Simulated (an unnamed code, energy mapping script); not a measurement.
# EuS: energy mapping under PBE+U+J (7 eV, J 1 eV)

Wanted: the magnetic order of EuS, its couplings and an estimate of its ordering temperature, by PBE+U+J (7 eV, J 1 eV).

Calculated with the unnamed code; PBE with U = 7 eV, J = 1 eV on Eu f, ortho-atomic projectors; plane waves, U on orthogonalised atomic orbitals unless named otherwise, collinear spin, no spin–orbit coupling.

**Measured values to reproduce.**

“Interlayer coupling in EuS/SrS, EuS/PbSe and EuS/PbTe magnetic semiconductor superlatices” (2008, arxiv:0809.2529) quotes from earlier work for EuS, rocksalt (bulk EuS, quoted from earlier work): ordering temperature (Curie temperature, unpressurised) 16.6 K [Literature value quoted from a cited high-pressure neutron diffraction study.].

Most raw output is cut from this account.

The database entry behind the starting cell differs from later determinations by our own check (0.1 to 0.3 % short, probably kX units), so it need not match the best structure at ambient conditions.

## (1) The structure

It takes space group Fm-3m (No. 225, cubic). The conventional cell has a = 5.957 Å, b = 5.957 Å, c = 5.957 Å, α = 90.00°, β = 90.00°, γ = 90.00°. Nearest to Eu lie 6 S at 2.98 Å. S has 6 Eu at 2.98 Å nearest. Farther neighbours and most contacts between anions are not listed.

With U and J typed apart the correction also acts on the shape of the shell and on Hund's coupling, which the single parameter U − J averages out.

## (2) A run to fix the orbital filling

A corrected shell can settle in several orbital fillings. One parallel run, with an occupation width a fifth wider than the orders use, therefore is to supply the occupation matrices. All orders start from them.

Input file input.yaml:

```yaml
crystal:
  lattice:
    - [0.0, 2.9785, 2.9785]
    - [2.9785, 0.0, 2.9785]
    - [2.9785, 2.9785, 0.0]
  atoms:
    - { symbol: Eu, position: [0.0, 0.0, 0.0], spin: 7.0 }
    - { symbol: S, position: [0.5, 0.5, 0.5] }
magnetization:
  spin_polarized: true
kpoints:
  mp_grid: { grid: [8, 8, 8] }
hamiltonian:
  xc: pbe
  hubbard:
    sites: [{ species: Eu, l: f, u: 7.0, j: 1.0 }]
    projectors: ortho-atomic
scf:
  occupations: { method: fermi_dirac, width: 0.06 }
output:
  eigenvalues: true
```

The run is started by

```sh
dft run input.yaml --threads 4 --pin off --max-ram 8192MiB --backend cpu --events-out ev --progress --plain --runs-dir out
```

It took 1.4 s on 4 threads of Arm Neoverse V2, shared host; peak memory 0.39 GiB.

This step gave:

```yaml
final_state: ferromagnetic
electrons_in_the_corrected_shells: 6.966 e
largest_moment: 6.874 μB
```

## (3) Run 1 (parallel; cell A, 4 atoms)

Each cell gets its own parallel run on the same mesh, so that most of the mesh error cancels in the differences.

Input file input.yaml:

```yaml
crystal:
  lattice:
    - [0.0, -2.9785, -2.9785]
    - [0.0, 2.9785, -2.9785]
    - [5.957, 0.0, 0.0]
  atoms:
    - { symbol: Eu, position: [0.5, 0.5, 0.5], spin: 7.0 }
    - { symbol: Eu, position: [0.0, 0.0, 0.0], spin: 7.0 }
    - { symbol: S, position: [0.5, 0.5, 0.0] }
    - { symbol: S, position: [0.0, 0.0, 0.5] }
magnetization:
  spin_polarized: true
kpoints:
  mp_grid: { grid: [6, 6, 5] }
hamiltonian:
  xc: pbe
  hubbard:
    sites:
      - { species: Eu, l: f, u: 7.0, j: 1.0 }
      - { site: 0, l: f, u: 7.0, j: 1.0, starting_ns: [{ spin: up, occupation_matrix: eu1_major }, { spin: down, occupation_matrix: eu1_minor }] }
      - { site: 1, l: f, u: 7.0, j: 1.0, starting_ns: [{ spin: up, occupation_matrix: eu1_major }, { spin: down, occupation_matrix: eu1_minor }] }
    projectors: ortho-atomic
    occupation_matrices:
      eu1_major:
        matrix:
          - [0.992, 0.0, 0.0, 0.0, 0.0, 0.0, 0.0]
          - [0.0, 0.994, 0.0, 0.0, 0.0, 0.001, 0.0]
          - [0.0, 0.0, 0.994, 0.0, 0.0, 0.0, -0.001]
          - [0.0, 0.0, 0.0, 0.995, 0.0, 0.0, 0.0]
          - [0.0, 0.0, 0.0, 0.0, 0.995, 0.0, 0.0]
          - [0.0, 0.001, 0.0, 0.0, 0.0, 0.993, 0.0]
          - [0.0, 0.0, -0.001, 0.0, 0.0, 0.0, 0.993]
      eu1_minor:
        matrix:
          - [0.003, 0.0, 0.0, 0.0, 0.0, 0.0, 0.0]
          - [0.0, 0.002, 0.0, 0.0, 0.0, -0.001, 0.0]
          - [0.0, 0.0, 0.002, 0.0, 0.0, 0.0, 0.001]
          - [0.0, 0.0, 0.0, 0.001, 0.0, 0.0, 0.0]
          - [0.0, 0.0, 0.0, 0.0, 0.001, 0.0, 0.0]
          - [0.0, -0.001, 0.0, 0.0, 0.0, 0.002, 0.0]
          - [0.0, 0.0, 0.001, 0.0, 0.0, 0.0, 0.002]
scf:
  occupations: { method: fermi_dirac, width: 0.05 }
output:
  eigenvalues: true
```

Elapsed: 7.4 s, on 4 threads; peak memory 0.58 GiB; 27 s of CPU time.

Spin moment in the sphere by atom:

| atom | spin moment in the sphere (μB) |
| --- | --- |
| Eu1 | 6.87 |
| Eu2 | 6.87 |
| S3 | -0.06 |
| S4 | -0.06 |

The run ends ferromagnetic.

## (4) Run 2 (compensated +−; cell A, 4 atoms)

This order reverses 8 of the 12 neighbours at 4.21 Å, 0 of the 6 neighbours at 5.96 Å and 16 of the 24 neighbours at 7.30 Å, counted for an average magnetic atom.

input.yaml, as its differences from that of step 3:

```diff
@@ -7,3 +7,3 @@
     - { symbol: Eu, position: [0.5, 0.5, 0.5], spin: 7.0 }
-    - { symbol: Eu, position: [0.0, 0.0, 0.0], spin: 7.0 }
+    - { symbol: Eu, position: [0.0, 0.0, 0.0], spin: -7.0 }
     - { symbol: S, position: [0.5, 0.5, 0.0] }
@@ -20,3 +20,3 @@
       - { site: 0, l: f, u: 7.0, j: 1.0, starting_ns: [{ spin: up, occupation_matrix: eu1_major }, { spin: down, occupation_matrix: eu1_minor }] }
-      - { site: 1, l: f, u: 7.0, j: 1.0, starting_ns: [{ spin: up, occupation_matrix: eu1_major }, { spin: down, occupation_matrix: eu1_minor }] }
+      - { site: 1, l: f, u: 7.0, j: 1.0, starting_ns: [{ spin: up, occupation_matrix: eu1_minor }, { spin: down, occupation_matrix: eu1_major }] }
     projectors: ortho-atomic
```

It took 3.4 s on 4 threads; peak memory 0.59 GiB.

Spin moment in the sphere by atom:

```
atom  spin moment in the sphere (μB)
 Eu1                            6.87
 Eu2                           -6.87
  S3                            0.02
  S4                           -0.02
```

The run ends antiferromagnetic, 6.78 meV a magnetic atom above the parallel order of its cell.

## (5) Parallel start in cell B (4 atoms)

The parallel order again, as the reference for this cell.

This run holds the same structure in another cell (c 5.957 → 7.296 Å, α 90.0 → 73.2°, β 90.0 → 73.2°, γ 90.0 → 60.0°).

input.yaml, as its differences from that of step 4:

```diff
@@ -3,9 +3,9 @@
     - [0.0, -2.9785, -2.9785]
-    - [0.0, 2.9785, -2.9785]
-    - [5.957, 0.0, 0.0]
+    - [-2.9785, 0.0, -2.9785]
+    - [2.9785, 2.9785, -5.957]
   atoms:
     - { symbol: Eu, position: [0.5, 0.5, 0.5], spin: 7.0 }
-    - { symbol: Eu, position: [0.0, 0.0, 0.0], spin: -7.0 }
-    - { symbol: S, position: [0.5, 0.5, 0.0] }
-    - { symbol: S, position: [0.0, 0.0, 0.5] }
+    - { symbol: Eu, position: [0.0, 0.0, 0.0], spin: 7.0 }
+    - { symbol: S, position: [0.75, 0.75, 0.75] }
+    - { symbol: S, position: [0.25, 0.25, 0.25] }
 magnetization:
@@ -13,3 +13,3 @@
 kpoints:
-  mp_grid: { grid: [6, 6, 5] }
+  mp_grid: { grid: [7, 7, 7] }
 hamiltonian:
@@ -20,3 +20,3 @@
       - { site: 0, l: f, u: 7.0, j: 1.0, starting_ns: [{ spin: up, occupation_matrix: eu1_major }, { spin: down, occupation_matrix: eu1_minor }] }
-      - { site: 1, l: f, u: 7.0, j: 1.0, starting_ns: [{ spin: up, occupation_matrix: eu1_minor }, { spin: down, occupation_matrix: eu1_major }] }
+      - { site: 1, l: f, u: 7.0, j: 1.0, starting_ns: [{ spin: up, occupation_matrix: eu1_major }, { spin: down, occupation_matrix: eu1_minor }] }
     projectors: ortho-atomic
```

It took 17 s on 4 threads; peak memory 0.9 GiB.

The run ends ferromagnetic. For each magnetic atom its energy differs from the parallel run of the first cell by -0.33 meV, an error that one common reference would have brought in.

## (6) Compensated +− start in cell B (4 atoms)

This order reverses 6 of the 12 neighbours at 4.21 Å, 6 of the 6 neighbours at 5.96 Å and 12 of the 24 neighbours at 7.30 Å, counted for an average magnetic atom.

input.yaml, as its differences from that of step 5:

```diff
@@ -7,3 +7,3 @@
     - { symbol: Eu, position: [0.5, 0.5, 0.5], spin: 7.0 }
-    - { symbol: Eu, position: [0.0, 0.0, 0.0], spin: 7.0 }
+    - { symbol: Eu, position: [0.0, 0.0, 0.0], spin: -7.0 }
     - { symbol: S, position: [0.75, 0.75, 0.75] }
@@ -20,3 +20,3 @@
       - { site: 0, l: f, u: 7.0, j: 1.0, starting_ns: [{ spin: up, occupation_matrix: eu1_major }, { spin: down, occupation_matrix: eu1_minor }] }
-      - { site: 1, l: f, u: 7.0, j: 1.0, starting_ns: [{ spin: up, occupation_matrix: eu1_major }, { spin: down, occupation_matrix: eu1_minor }] }
+      - { site: 1, l: f, u: 7.0, j: 1.0, starting_ns: [{ spin: up, occupation_matrix: eu1_minor }, { spin: down, occupation_matrix: eu1_major }] }
     projectors: ortho-atomic
```

It took 7.3 s on 4 threads; peak memory 0.89 GiB; 28 s of CPU time.

The run ends antiferromagnetic, 4.12 meV a magnetic atom above the parallel order of its cell.

## (7) Parallel start in cell C (6 atoms)

input.yaml, as its differences from that of step 6:

```diff
@@ -2,10 +2,12 @@
   lattice:
-    - [0.0, -2.9785, -2.9785]
+    - [0.0, 2.9785, 2.9785]
     - [-2.9785, 0.0, -2.9785]
-    - [2.9785, 2.9785, -5.957]
+    - [-5.957, -5.957, 5.957]
   atoms:
-    - { symbol: Eu, position: [0.5, 0.5, 0.5], spin: 7.0 }
-    - { symbol: Eu, position: [0.0, 0.0, 0.0], spin: -7.0 }
-    - { symbol: S, position: [0.75, 0.75, 0.75] }
-    - { symbol: S, position: [0.25, 0.25, 0.25] }
+    - { symbol: Eu, position: [0.0, 0.0, 0.0], spin: 7.0 }
+    - { symbol: Eu, position: [0.333333333, 0.666666667, 0.666666667], spin: 7.0 }
+    - { symbol: Eu, position: [0.666666667, 0.333333333, 0.333333333], spin: 7.0 }
+    - { symbol: S, position: [0.666666667, 0.333333333, 0.833333333] }
+    - { symbol: S, position: [0.0, 0.0, 0.5] }
+    - { symbol: S, position: [0.333333333, 0.666666667, 0.166666667] }
 magnetization:
@@ -13,3 +15,3 @@
 kpoints:
-  mp_grid: { grid: [7, 7, 7] }
+  mp_grid: { grid: [7, 7, 3] }
 hamiltonian:
@@ -20,3 +22,4 @@
       - { site: 0, l: f, u: 7.0, j: 1.0, starting_ns: [{ spin: up, occupation_matrix: eu1_major }, { spin: down, occupation_matrix: eu1_minor }] }
-      - { site: 1, l: f, u: 7.0, j: 1.0, starting_ns: [{ spin: up, occupation_matrix: eu1_minor }, { spin: down, occupation_matrix: eu1_major }] }
+      - { site: 1, l: f, u: 7.0, j: 1.0, starting_ns: [{ spin: up, occupation_matrix: eu1_major }, { spin: down, occupation_matrix: eu1_minor }] }
+      - { site: 2, l: f, u: 7.0, j: 1.0, starting_ns: [{ spin: up, occupation_matrix: eu1_major }, { spin: down, occupation_matrix: eu1_minor }] }
     projectors: ortho-atomic
```

The job ended after 20 s (4 threads; peak memory 0.98 GiB; 67 s of CPU time).

The run ends ferromagnetic. For each magnetic atom its energy differs from the parallel run of the first cell by -0.37 meV, an error that one common reference would have brought in.

## (8) Uncompensated ++− start in cell C (6 atoms)

This order reverses 4 of the 12 neighbours at 4.21 Å, 4 of the 6 neighbours at 5.96 Å and 12 of the 24 neighbours at 7.30 Å, counted for an average magnetic atom.

input.yaml, as its differences from that of step 7:

```diff
@@ -8,3 +8,3 @@
     - { symbol: Eu, position: [0.333333333, 0.666666667, 0.666666667], spin: 7.0 }
-    - { symbol: Eu, position: [0.666666667, 0.333333333, 0.333333333], spin: 7.0 }
+    - { symbol: Eu, position: [0.666666667, 0.333333333, 0.333333333], spin: -7.0 }
     - { symbol: S, position: [0.666666667, 0.333333333, 0.833333333] }
@@ -23,3 +23,3 @@
       - { site: 1, l: f, u: 7.0, j: 1.0, starting_ns: [{ spin: up, occupation_matrix: eu1_major }, { spin: down, occupation_matrix: eu1_minor }] }
-      - { site: 2, l: f, u: 7.0, j: 1.0, starting_ns: [{ spin: up, occupation_matrix: eu1_major }, { spin: down, occupation_matrix: eu1_minor }] }
+      - { site: 2, l: f, u: 7.0, j: 1.0, starting_ns: [{ spin: up, occupation_matrix: eu1_minor }, { spin: down, occupation_matrix: eu1_major }] }
     projectors: ortho-atomic
```

Run time: 17 s. Hardware: 4 threads; peak memory 1 GiB; 64 s of CPU time.

The run ends ferrimagnetic, 2.79 meV a magnetic atom above the parallel order of its cell.

## (9) Order 7: parallel, cell D of 6 atoms

This run holds the same structure in another cell (b 4.212 → 5.957 Å, c 10.318 → 7.296 Å, α 90.0 → 114.1°, β 90.0 → 106.8°, γ 120.0 → 90.0°).

input.yaml, as its differences from that of step 8:

```diff
@@ -2,12 +2,12 @@
   lattice:
-    - [0.0, 2.9785, 2.9785]
-    - [-2.9785, 0.0, -2.9785]
-    - [-5.957, -5.957, 5.957]
+    - [0.0, -2.9785, -2.9785]
+    - [-5.957, 0.0, 0.0]
+    - [2.9785, 5.957, -2.9785]
   atoms:
+    - { symbol: Eu, position: [0.666666667, 0.666666667, 0.333333333], spin: 7.0 }
+    - { symbol: Eu, position: [0.333333333, 0.333333333, 0.666666667], spin: 7.0 }
     - { symbol: Eu, position: [0.0, 0.0, 0.0], spin: 7.0 }
-    - { symbol: Eu, position: [0.333333333, 0.666666667, 0.666666667], spin: 7.0 }
-    - { symbol: Eu, position: [0.666666667, 0.333333333, 0.333333333], spin: -7.0 }
-    - { symbol: S, position: [0.666666667, 0.333333333, 0.833333333] }
-    - { symbol: S, position: [0.0, 0.0, 0.5] }
-    - { symbol: S, position: [0.333333333, 0.666666667, 0.166666667] }
+    - { symbol: S, position: [0.666666667, 0.166666667, 0.333333333] }
+    - { symbol: S, position: [0.333333333, 0.833333333, 0.666666667] }
+    - { symbol: S, position: [0.0, 0.5, 0.0] }
 magnetization:
@@ -15,3 +15,3 @@
 kpoints:
-  mp_grid: { grid: [7, 7, 3] }
+  mp_grid: { grid: [7, 7, 7] }
 hamiltonian:
@@ -23,3 +23,3 @@
       - { site: 1, l: f, u: 7.0, j: 1.0, starting_ns: [{ spin: up, occupation_matrix: eu1_major }, { spin: down, occupation_matrix: eu1_minor }] }
-      - { site: 2, l: f, u: 7.0, j: 1.0, starting_ns: [{ spin: up, occupation_matrix: eu1_minor }, { spin: down, occupation_matrix: eu1_major }] }
+      - { site: 2, l: f, u: 7.0, j: 1.0, starting_ns: [{ spin: up, occupation_matrix: eu1_major }, { spin: down, occupation_matrix: eu1_minor }] }
     projectors: ortho-atomic
```

Wall time 46 s (4 threads); peak memory 1.6 GiB.

The run ends ferromagnetic. For each magnetic atom its energy differs from the parallel run of the first cell by -0.44 meV, an error that one common reference would have brought in.

## (10) Uncompensated ++− start in cell D (6 atoms)

This order reverses 6.67 of the 12 neighbours at 4.21 Å, 2.67 of the 6 neighbours at 5.96 Å and 8 of the 24 neighbours at 7.30 Å, counted for an average magnetic atom.

input.yaml, as its differences from that of step 9:

```diff
@@ -8,3 +8,3 @@
     - { symbol: Eu, position: [0.333333333, 0.333333333, 0.666666667], spin: 7.0 }
-    - { symbol: Eu, position: [0.0, 0.0, 0.0], spin: 7.0 }
+    - { symbol: Eu, position: [0.0, 0.0, 0.0], spin: -7.0 }
     - { symbol: S, position: [0.666666667, 0.166666667, 0.333333333] }
@@ -23,3 +23,3 @@
       - { site: 1, l: f, u: 7.0, j: 1.0, starting_ns: [{ spin: up, occupation_matrix: eu1_major }, { spin: down, occupation_matrix: eu1_minor }] }
-      - { site: 2, l: f, u: 7.0, j: 1.0, starting_ns: [{ spin: up, occupation_matrix: eu1_major }, { spin: down, occupation_matrix: eu1_minor }] }
+      - { site: 2, l: f, u: 7.0, j: 1.0, starting_ns: [{ spin: up, occupation_matrix: eu1_minor }, { spin: down, occupation_matrix: eu1_major }] }
     projectors: ortho-atomic
```

Elapsed: 39 s, on 4 threads; peak memory 1.6 GiB; 2.4 min of CPU time.

The run ends ferrimagnetic, 5.31 meV a magnetic atom above the parallel order of its cell.

## (11) Run 9 (parallel; cell E, 6 atoms)

A new cell needs its own zero of energy.

This run holds the same structure in another cell (b 5.957 → 4.212 Å, c 7.296 → 9.419 Å, α 114.1 → 102.9°, β 106.8 → 102.9°).

input.yaml, as its differences from that of step 10:

```diff
@@ -2,12 +2,12 @@
   lattice:
-    - [0.0, -2.9785, -2.9785]
-    - [-5.957, 0.0, 0.0]
-    - [2.9785, 5.957, -2.9785]
+    - [0.0, 2.9785, 2.9785]
+    - [0.0, 2.9785, -2.9785]
+    - [-8.9355, -2.9785, 0.0]
   atoms:
+    - { symbol: Eu, position: [0.0, 0.0, 0.0], spin: 7.0 }
+    - { symbol: Eu, position: [0.333333333, 0.333333333, 0.666666667], spin: 7.0 }
     - { symbol: Eu, position: [0.666666667, 0.666666667, 0.333333333], spin: 7.0 }
-    - { symbol: Eu, position: [0.333333333, 0.333333333, 0.666666667], spin: 7.0 }
-    - { symbol: Eu, position: [0.0, 0.0, 0.0], spin: -7.0 }
-    - { symbol: S, position: [0.666666667, 0.166666667, 0.333333333] }
-    - { symbol: S, position: [0.333333333, 0.833333333, 0.666666667] }
-    - { symbol: S, position: [0.0, 0.5, 0.0] }
+    - { symbol: S, position: [0.833333333, 0.833333333, 0.666666667] }
+    - { symbol: S, position: [0.166666667, 0.166666667, 0.333333333] }
+    - { symbol: S, position: [0.5, 0.5, 0.0] }
 magnetization:
@@ -15,3 +15,3 @@
 kpoints:
-  mp_grid: { grid: [7, 7, 7] }
+  mp_grid: { grid: [6, 6, 6] }
 hamiltonian:
@@ -23,3 +23,3 @@
       - { site: 1, l: f, u: 7.0, j: 1.0, starting_ns: [{ spin: up, occupation_matrix: eu1_major }, { spin: down, occupation_matrix: eu1_minor }] }
-      - { site: 2, l: f, u: 7.0, j: 1.0, starting_ns: [{ spin: up, occupation_matrix: eu1_minor }, { spin: down, occupation_matrix: eu1_major }] }
+      - { site: 2, l: f, u: 7.0, j: 1.0, starting_ns: [{ spin: up, occupation_matrix: eu1_major }, { spin: down, occupation_matrix: eu1_minor }] }
     projectors: ortho-atomic
```

The job ended after 21 s (4 threads; peak memory 1 GiB).

The run ends ferromagnetic. For each magnetic atom its energy differs from the parallel run of the first cell by -0.12 meV, an error that one common reference would have brought in.

[end of part 1 of 2]

[Logs and program files are shortened in this print: banners, set-up blocks, solver, clock and traceback lines can be left out without a mark of their own.]

[Logs are printed without paths, hosts, clocks, repeated set-up lines and the standing remarks that a program may print on its own settings, such as how far it seeks lower states.]

[Hosts, paths, dates, database ids (printed as entryN), source tags and the programs' standing remarks are cut or masked in the printed files.]

[Where a cell is said to come from a database of computed structures, the database is the Materials Project.]
